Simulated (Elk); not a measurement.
# Which kernel shows the exciton? All-electron spectra of KCaF3 (Pm-3m)

Wanted: ε₂ and ε(0) of KCaF3 (Pm-3m) at five levels, with cost.

Calculated with Elk 11.2.3 (patched build); PBEsol with a scissors shift, linear response and BSE, all-electron APW+lo.

### Step 1. The starting structure

Symmetry: Pm-3m, No. 221, cubic system. The conventional cell has a = 4.482 Å, b = 4.482 Å, c = 4.482 Å, α = 90.00°, β = 90.00°, γ = 90.00°. Nearest to K lie 12 F at 3.17 Å. Ca has 6 F at 2.24 Å nearest. Nearest to F lie 2 Ca at 2.24 Å and 4 K at 3.17 Å. Farther neighbours and most contacts between anions are not listed.

The cell and positions are those that the Materials Project relaxed with its own functionals (PBE, PBE+U or r2SCAN), kept fixed.

### Step 2. Ground state

Contents of elk.in:

```
tasks
  0

xctype
  22

rgkmax
  8.5

gmaxvr
  18.0

lmaxapw
  10

lmaxo
  8

nxlo
  2

lorbcnd
  .true.

autolinengy
  .true.

tshift
  .false.

ngridk
  6 6 6

swidth
  0.0005

maxscl
  80

sppath
  './'

avec
  8.4692347056 0.0000000000 0.0000000000
  0.0000000000 8.4692347056 0.0000000000
  0.0000000000 0.0000000000 8.4692347056

atoms
  3
  'K.in'
  1
  0.5000000000 0.5000000000 0.5000000000
  'Ca.in'
  1
  0.0000000000 0.0000000000 0.0000000000
  'F.in'
  3
  0.0000000000 0.5000000000 0.0000000000
  0.0000000000 0.0000000000 0.5000000000
  0.5000000000 0.0000000000 0.0000000000
```

Command:

```
$ OMP_NUM_THREADS=4 elk > log
```

Numbers of over 12 decimals in the logs are rounded to 6 here.

Log:

```text
┌─────────────────────────┐
│ Elk code version 11.2.3 │
└─────────────────────────┘

All units are atomic (Hartree, Bohr, etc.)

┌─────────────────────────────────────────────────┐
│ Ground-state run starting from atomic densities │
└─────────────────────────────────────────────────┘

Lattice vectors :
   8.469234706       0.000000000       0.000000000
   0.000000000       8.469234706       0.000000000
   0.000000000       0.000000000       8.469234706

Reciprocal lattice vectors :
  0.7418834789       0.000000000       0.000000000
   0.000000000      0.7418834789       0.000000000
   0.000000000       0.000000000      0.7418834789

Unit cell volume      :    607.4807292
Brillouin zone volume :   0.4083260613

Muffin-tin inner radius fraction :   0.1000000000E-01

Nuclei treated as point charges

Species : 1 (K)
 parameters loaded from : K.in
 name : potassium
 nuclear charge    :   -19.00000000
 electronic charge :    19.00000000
 atomic mass :    71271.84090
 muffin-tin radius :    2.400000000
 number of radial points in muffin-tin :    993
 inner part over the whole radius :   0.9891652203E-02
 number on inner part of muffin-tin    :    697
 approximate nuclear radius :   0.6514746337E-04
 number of mesh points to nuclear radius :    319
 atomic positions (lattice), magnetic fields (Cartesian) :
  1 :   0.50000000  0.50000000  0.50000000    0.00000000  0.00000000  0.00000000

Species : 2 (Ca)
 parameters loaded from : Ca.in
 name : calcium
 nuclear charge    :   -20.00000000
 electronic charge :    20.00000000
 atomic mass :    73057.72475
 muffin-tin radius :    2.282518556
 number of radial points in muffin-tin :    993
 inner part over the whole radius :   0.9964362392E-02
 number on inner part of muffin-tin    :    697
 approximate nuclear radius :   0.6614485811E-04
 number of mesh points to nuclear radius :    322
 atomic positions (lattice), magnetic fields (Cartesian) :
  1 :   0.00000000  0.00000000  0.00000000    0.00000000  0.00000000  0.00000000

Species : 3 (F)
 parameters loaded from : F.in
 name : fluorine
 nuclear charge    :   -9.000000000
 electronic charge :    9.000000000
 atomic mass :    34631.97045
 muffin-tin radius :    1.902098797
 number of radial points in muffin-tin :    593
 inner part over the whole radius :   0.9854066266E-02
 number on inner part of muffin-tin    :    409
 approximate nuclear radius :   0.5278478738E-04
 number of mesh points to nuclear radius :    175
 atomic positions (lattice), magnetic fields (Cartesian) :
  1 :   0.00000000  0.50000000  0.00000000    0.00000000  0.00000000  0.00000000
  2 :   0.00000000  0.00000000  0.50000000    0.00000000  0.00000000  0.00000000
  3 :   0.50000000  0.00000000  0.00000000    0.00000000  0.00000000  0.00000000

Total number of atoms per unit cell :    5
Total muffin-tin volume :    194.1962432
[...]
Coulomb                     :     -3074.2351239526
 Coulomb potential           :     -2353.9996601270
 nuclear-nuclear             :     -262.27266134876
 electron-nuclear            :     -3276.4790796942
 Hartree                     :      464.51661709041
 Madelung                    :     -1897.2352938891
 xc potential                :     -141.42112571273
 exchange                    :     -96.078417074986
 correlation                 :     -2.919988
 electron entropic           :    -0.11332844158091E-11
 total energy                :     -1580.4745081995

Difference between fixed linearisation and Fermi energies (dlefe) :  -0.7691570408E-01

Density of states at Fermi energy :   0.2000786442E-06
 (states/Hartree/unit cell)

Estimated indirect band gap :   0.3031273305
 from k-point 20 to k-point 1
Estimated direct band gap   :   0.3125061226
 at k-point 1

Charges :
 core                        :    26.00000000
 valence                     :    40.00000000
 interstitial                :    3.271946534
 muffin-tins (core leakage)
  species : 1 (K)
   atom 1                    :    17.47288292     ( -0.9986625038E-07)
  species : 2 (Ca)
   atom 1                    :    18.00206882     ( -0.1523456952E-06)
  species : 3 (F)
   atom 1                    :    9.084367242     ( -0.2913713377E-06)
[...]
total in muffin-tins        :    62.72805347
 total calculated charge     :    65.99982132
 total charge                :    66.00000000
 error                       :   0.1786757882E-03

[... loops left out ...]

┌──────────────────┐
│ Loop number : 15 │
└──────────────────┘

Energies :
 Fermi                       :    -0.37405018825672E-01
 sum of occupied eigenvalues :     -893.74540141311
 electron kinetic            :      1588.6375644060
 core electron kinetic       :      1432.7875479521
 Coulomb                     :     -3070.3596079626
 Coulomb potential           :     -2354.0246947506
 nuclear-nuclear             :     -262.27266134876
 electron-nuclear            :     -3268.5800488641
 Hartree                     :      460.49310225023
 Madelung                    :     -1893.3472605873
 xc potential                :     -128.35827106852
 exchange                    :     -95.431128860377
 correlation                 :     -2.913485
 electron entropic           :    -0.11185339649667E-11
 total energy                :     -1580.0666573457

Difference between fixed linearisation and Fermi energies (dlefe) :  -0.1222275380

Density of states at Fermi energy :   0.2001412382E-06
 (states/Hartree/unit cell)

Estimated indirect band gap :   0.2220162728
 from k-point 20 to k-point 1
Estimated direct band gap   :   0.2285191846
 at k-point 1

Charges :
 core                        :    26.00000000
 valence                     :    40.00000000
 interstitial                :    3.761412500
 muffin-tins (core leakage)
  species : 1 (K)
[...]
species : 2 (Ca)
[...]
species : 3 (F)
[...]
atom 2                    :    8.862601074     ( -0.2913674511E-06)
   atom 3                    :    8.862601074     ( -0.2913674511E-06)
 total in muffin-tins        :    62.23858750
 total calculated charge     :    65.99982778
 total charge                :    66.00000000
 error                       :   0.1722169062E-03

┌──────────────────────────────┐
│ Self-consistent loop stopped │
└──────────────────────────────┘

Wrote STATE.OUT
```

The job ended after 59 s (4 threads of Arm Neoverse V2, shared host; peak memory 0.48 GiB; 3.6 min of CPU time).

Gap 6.04 eV, least direct gap 6.22 eV on this mesh.

### Step 3. TB09 potential

The TB09 potential is fitted to give wider gaps than a GGA at the cost of a density functional; the difference of the two least direct gaps sets the scissors shift.

Changes to elk.in since step 2:

```diff
@@ -4,3 +4,3 @@
 xctype
-  22
+  100 208 12
 
@@ -18,9 +18,3 @@
 
-nxlo
-  2
-
 lorbcnd
-  .true.
-
-autolinengy
   .true.
@@ -37,3 +31,12 @@
 maxscl
-  80
+  35
+
+mixtype
+  3
+
+epspot
+  1.e-5
+
+epsengy
+  1.0
```

Command:

```
$ OMP_NUM_THREADS=4 elk > log
```

Log:

```text
┌─────────────────────────┐
│ Elk code version 11.2.3 │
└─────────────────────────┘

All units are atomic (Hartree, Bohr, etc.)

┌─────────────────────────────────────────────────┐
│ Ground-state run starting from atomic densities │
└─────────────────────────────────────────────────┘

Lattice vectors :
   8.469234706       0.000000000       0.000000000
   0.000000000       8.469234706       0.000000000
   0.000000000       0.000000000       8.469234706

Reciprocal lattice vectors :
  0.7418834789       0.000000000       0.000000000
[...]
muffin-tins (core leakage)
  species : 1 (K)
[...]
species : 2 (Ca)
[...]
species : 3 (F)
[...]
atom 2                    :    9.115614374     ( -0.2913956823E-06)
   atom 3                    :    9.115614374     ( -0.2913956823E-06)
 total in muffin-tins        :    63.13197851
 total calculated charge     :    65.99978795
 total charge                :    66.00000000
 error                       :   0.2120454226E-03

Tran-Blaha '09 constant c :    1.529143481

┌──────────────────────────────┐
│ Self-consistent loop stopped │
└──────────────────────────────┘

Wrote STATE.OUT
[key lines of the parts left out:]
total energy                :     -1480.3027519761
```

Wall time 2.9 min (4 threads); peak memory 0.48 GiB.

Gap 10.34 eV, least direct gap 10.53 eV on this mesh. The potential's own target was not met, but the gap had settled. The shift taken is 4.309 eV.

### Step 4. Shifted mesh for spectra

Spectra converge faster on a mesh shifted off the symmetry points, so the states are solved again there.

Changes to elk.in since step 3:

```diff
@@ -4,3 +4,3 @@
 xctype
-  100 208 12
+  22
 
@@ -18,3 +18,9 @@
 
+nxlo
+  2
+
 lorbcnd
+  .true.
+
+autolinengy
   .true.
@@ -25,3 +31,3 @@
 ngridk
-  6 6 6
+  4 4 4
 
@@ -31,12 +37,9 @@
 maxscl
-  35
+  80
 
-mixtype
-  3
+vkloff
+  0.05 0.15 0.25
 
-epspot
-  1.e-5
-
-epsengy
-  1.0
+nempty
+  10
```

Command:

```
$ OMP_NUM_THREADS=4 elk > log
```

Log:

```text
┌─────────────────────────┐
│ Elk code version 11.2.3 │
└─────────────────────────┘

All units are atomic (Hartree, Bohr, etc.)

┌─────────────────────────────────────────────────┐
│ Ground-state run starting from atomic densities │
└─────────────────────────────────────────────────┘

Lattice vectors :
   8.469234706       0.000000000       0.000000000
   0.000000000       8.469234706       0.000000000
   0.000000000       0.000000000       8.469234706

Reciprocal lattice vectors :
  0.7418834789       0.000000000       0.000000000
[...]
interstitial                :    3.761406958
 muffin-tins (core leakage)
  species : 1 (K)
[...]
species : 2 (Ca)
[...]
species : 3 (F)
[...]
atom 2                    :    8.862606988     ( -0.2913675212E-06)
   atom 3                    :    8.862606988     ( -0.2913675212E-06)
 total in muffin-tins        :    62.23859304
 total calculated charge     :    65.99983028
 total charge                :    66.00000000
 error                       :   0.1697210684E-03

┌──────────────────────────────┐
│ Self-consistent loop stopped │
└──────────────────────────────┘

Wrote STATE.OUT
[key lines of the parts left out:]
total energy                :     -1580.0666539141
```

The job ended after 2.9 min (4 threads; peak memory 0.59 GiB).

Gap 6.12 eV, least direct gap 6.30 eV on this mesh.

### Step 5. Independent particles

The simplest spectrum: a sum over transitions, no local fields.

Changes to elk.in since step 4:

```diff
@@ -1,3 +1,4 @@
 tasks
-  0
+  120
+  121
 
@@ -33,8 +34,2 @@
 
-swidth
-  0.0005
-
-maxscl
-  80
-
 vkloff
@@ -44,2 +39,20 @@
   10
+
+swidth
+  0.00551
+
+scissor
+  0.15835
+
+gmaxrf
+  2.5
+
+wplot
+  390 100 0
+  0.0 0.7176
+
+optcomp
+  1 1
+  2 2
+  3 3
```

Command:

```
$ OMP_NUM_THREADS=4 elk > log
```

Log:

```text
┌─────────────────────────────────┐
│ Elk code version 11.2.3 started │
└─────────────────────────────────┘

Info(readinput): the functional depends on the density's gradient
 muffin-tin radial points multiplied by    2.00000
 (not where nrmtscf is given)

┌────────────────────┐
│ Current task : 120 │
└────────────────────┘
Info(checkmt): changed muffin-tin radius of species 2 (Ca) from   2.4000 to   2.2825
Info(checkmt): changed muffin-tin radius of species 3 (F) from   2.0000 to   1.9021

Info(genpmat): 1 of 64 k-points
Info(genpmat): 3 of 64 k-points
[... further progress lines ...]

Info(writepmat):
 momentum matrix elements written to file PMAT.OUT

┌────────────────────┐
│ Current task : 121 │
└────────────────────┘
Info(dielectric): 1 of 64 k-points
Info(dielectric): 2 of 64 k-points
[... further progress lines ...]

Info(dielectric):
 dielectric tensor written to EPSILON_ij.OUT
 optical conductivity written to SIGMA_ij.OUT
 for components
  i = 1, j = 1
  i = 2, j = 2
  i = 3, j = 3

┌──────────────────┐
│ Elk code stopped │
└──────────────────┘
```

It took 5.3 s on 4 threads; peak memory 0.3 GiB.

ε(0) = 1.84, tallest peak 3.59 at 14.02 eV.

### Step 6. RPA with local fields

Local fields come in through the Hartree kernel.

Changes to elk.in since step 5:

```diff
@@ -1,4 +1,3 @@
 tasks
-  120
-  121
+  320
 
@@ -47,3 +46,3 @@
 gmaxrf
-  2.5
+  1.5
 
@@ -57,2 +56,5 @@
   3 3
+
+fxctype
+  1
```

Command:

```
$ OMP_NUM_THREADS=4 elk > log
```

Log:

```text
┌─────────────────────────────────┐
│ Elk code version 11.2.3 started │
└─────────────────────────────────┘

Info(readinput): the functional depends on the density's gradient
 muffin-tin radial points multiplied by    2.00000
 (not where nrmtscf is given)

┌────────────────────┐
│ Current task : 320 │
└────────────────────┘
Info(checkmt): changed muffin-tin radius of species 2 (Ca) from   2.4000 to   2.2825
Info(checkmt): changed muffin-tin radius of species 3 (F) from   2.0000 to   1.9021
Info(tddftlr): 1 of 64 k-points
Info(tddftlr): 2 of 64 k-points
[... further progress lines ...]

Info(tddftlr):
 Dielectric tensor written to EPSILON_TDDFT_ij.OUT
 Inverse written to EPSINV_TDDFT_ij.OUT
 Macroscopic part written to EPSM_TDDFT_ij.OUT
 for components
  i = 1, j = 1
  i = 2, j = 2
  i = 3, j = 3

 Faraday angle parameters Δδ and Δβ written to FARADAY.OUT
 MOKE Kerr angle written to KERR_TDDFT.OUT
 Magnetic linear dichroism (MLD) spectrum written to MLD.OUT

 Note that the q-vector is zero and therefore the head of the
 tensor is a 3 × 3 matrix and the wings are 3 × ngrf matrices

┌──────────────────┐
│ Elk code stopped │
└──────────────────┘
```

Elapsed: 47 s, on 4 threads; peak memory 0.34 GiB; 2.9 min of CPU time.

ε(0) = 1.76, tallest peak 3.39 at 14.07 eV.

### Step 7. Bootstrap kernel

The bootstrap kernel is long-ranged and tied to the screening, and can bind an exciton.

Changes to elk.in since step 6:

```diff
@@ -58,3 +58,3 @@
 fxctype
-  1
+  210
```

Command:

```
$ OMP_NUM_THREADS=4 elk > log
```

Log:

```text
┌─────────────────────────────────┐
│ Elk code version 11.2.3 started │
└─────────────────────────────────┘

Info(readinput): the functional depends on the density's gradient
 muffin-tin radial points multiplied by    2.00000
 (not where nrmtscf is given)

┌────────────────────┐
│ Current task : 320 │
└────────────────────┘
Info(checkmt): changed muffin-tin radius of species 2 (Ca) from   2.4000 to   2.2825
Info(checkmt): changed muffin-tin radius of species 3 (F) from   2.0000 to   1.9021
Info(tddftlr): 1 of 64 k-points
Info(tddftlr): 2 of 64 k-points
[...]
Info(tddftlr): done 20 bootstrap iterations
 head of matrix v⁻¹⸍² f_xc v⁻¹⸍² :   0.3820134665
  multiplied by -4π gives α :   -4.800522799

Info(tddftlr):
 Dielectric tensor written to EPSILON_TDDFT_ij.OUT
 Inverse written to EPSINV_TDDFT_ij.OUT
 Macroscopic part written to EPSM_TDDFT_ij.OUT
 for components
  i = 1, j = 1
  i = 2, j = 2
  i = 3, j = 3

 Faraday angle parameters Δδ and Δβ written to FARADAY.OUT
 MOKE Kerr angle written to KERR_TDDFT.OUT
 Magnetic linear dichroism (MLD) spectrum written to MLD.OUT

 Note that the q-vector is zero and therefore the head of the
 tensor is a 3 × 3 matrix and the wings are 3 × ngrf matrices

┌──────────────────┐
│ Elk code stopped │
└──────────────────┘
```

The job ended after 47 s (4 threads; peak memory 0.34 GiB; 2.9 min of CPU time).

ε(0) = 2.21, tallest peak 5.91 at 12.87 eV.

### Step 8. Adiabatic LDA kernel

A local kernel lacks the 1/q² term that binds excitons in a solid.

Changes to elk.in since step 7:

```diff
@@ -58,3 +58,3 @@
 fxctype
-  210
+  3
```

Command:

```
$ OMP_NUM_THREADS=4 elk > log
```

Log:

```text
┌─────────────────────────────────┐
│ Elk code version 11.2.3 started │
└─────────────────────────────────┘

Info(readinput): the functional depends on the density's gradient
 muffin-tin radial points multiplied by    2.00000
 (not where nrmtscf is given)

┌────────────────────┐
│ Current task : 320 │
└────────────────────┘
Info(checkmt): changed muffin-tin radius of species 2 (Ca) from   2.4000 to   2.2825
Info(checkmt): changed muffin-tin radius of species 3 (F) from   2.0000 to   1.9021
Info(tddftlr): 1 of 64 k-points
Info(tddftlr): 2 of 64 k-points
[... further progress lines ...]

Info(tddftlr):
 Dielectric tensor written to EPSILON_TDDFT_ij.OUT
 Inverse written to EPSINV_TDDFT_ij.OUT
 Macroscopic part written to EPSM_TDDFT_ij.OUT
 for components
  i = 1, j = 1
  i = 2, j = 2
  i = 3, j = 3

 Faraday angle parameters Δδ and Δβ written to FARADAY.OUT
 MOKE Kerr angle written to KERR_TDDFT.OUT
 Magnetic linear dichroism (MLD) spectrum written to MLD.OUT

 Note that the q-vector is zero and therefore the head of the
 tensor is a 3 × 3 matrix and the wings are 3 × ngrf matrices

┌──────────────────┐
│ Elk code stopped │
└──────────────────┘
```

Wall time 51 s (4 threads); peak memory 0.34 GiB.

ε(0) = 1.80, tallest peak 3.55 at 14.07 eV.

### Step 9. Inverse dielectric matrix

The static inverse dielectric matrix screens the electron-hole attraction in the next steps.

Changes to elk.in since step 8:

```diff
@@ -1,3 +1,3 @@
 tasks
-  320
+  180
 
@@ -46,3 +46,3 @@
 gmaxrf
-  1.5
+  2.5
 
@@ -56,5 +56,2 @@
   3 3
-
-fxctype
-  3
```

Command:

```
$ OMP_NUM_THREADS=4 elk > log
```

Log:

```text
┌─────────────────────────────────┐
│ Elk code version 11.2.3 started │
└─────────────────────────────────┘

Info(readinput): the functional depends on the density's gradient
 muffin-tin radial points multiplied by    2.00000
 (not where nrmtscf is given)

┌────────────────────┐
│ Current task : 180 │
└────────────────────┘
Info(checkmt): changed muffin-tin radius of species 2 (Ca) from   2.4000 to   2.2825
Info(checkmt): changed muffin-tin radius of species 3 (F) from   2.0000 to   1.9021

Info(epsinv): 1 of 10 q-points
Info(epsinv): 2 of 10 q-points
[... further progress lines ...]

Info(writeepsinv):
 inverse RPA dielectric function, ϵ⁻¹(G,G',q,w), written to EPSINV.OUT

┌──────────────────┐
│ Elk code stopped │
└──────────────────┘
```

Elapsed: 15 min, on 4 threads; peak memory 0.35 GiB.

[end of part 1 of 2]

[Paths, hosts, dates, memory and timing lines, banners, echoed tables and standing remarks are left out of the program output.]

[Logs are printed without paths, hosts, clocks, repeated set-up lines and the standing remarks that a program may print on its own settings, such as how far it seeks lower states.]

[Runs of the session that timed out or met a known fault of the program may be left out.]

[Hosts, paths, dates, database ids (printed as entryN), source tags and the programs' standing remarks are cut or masked in the printed files.]
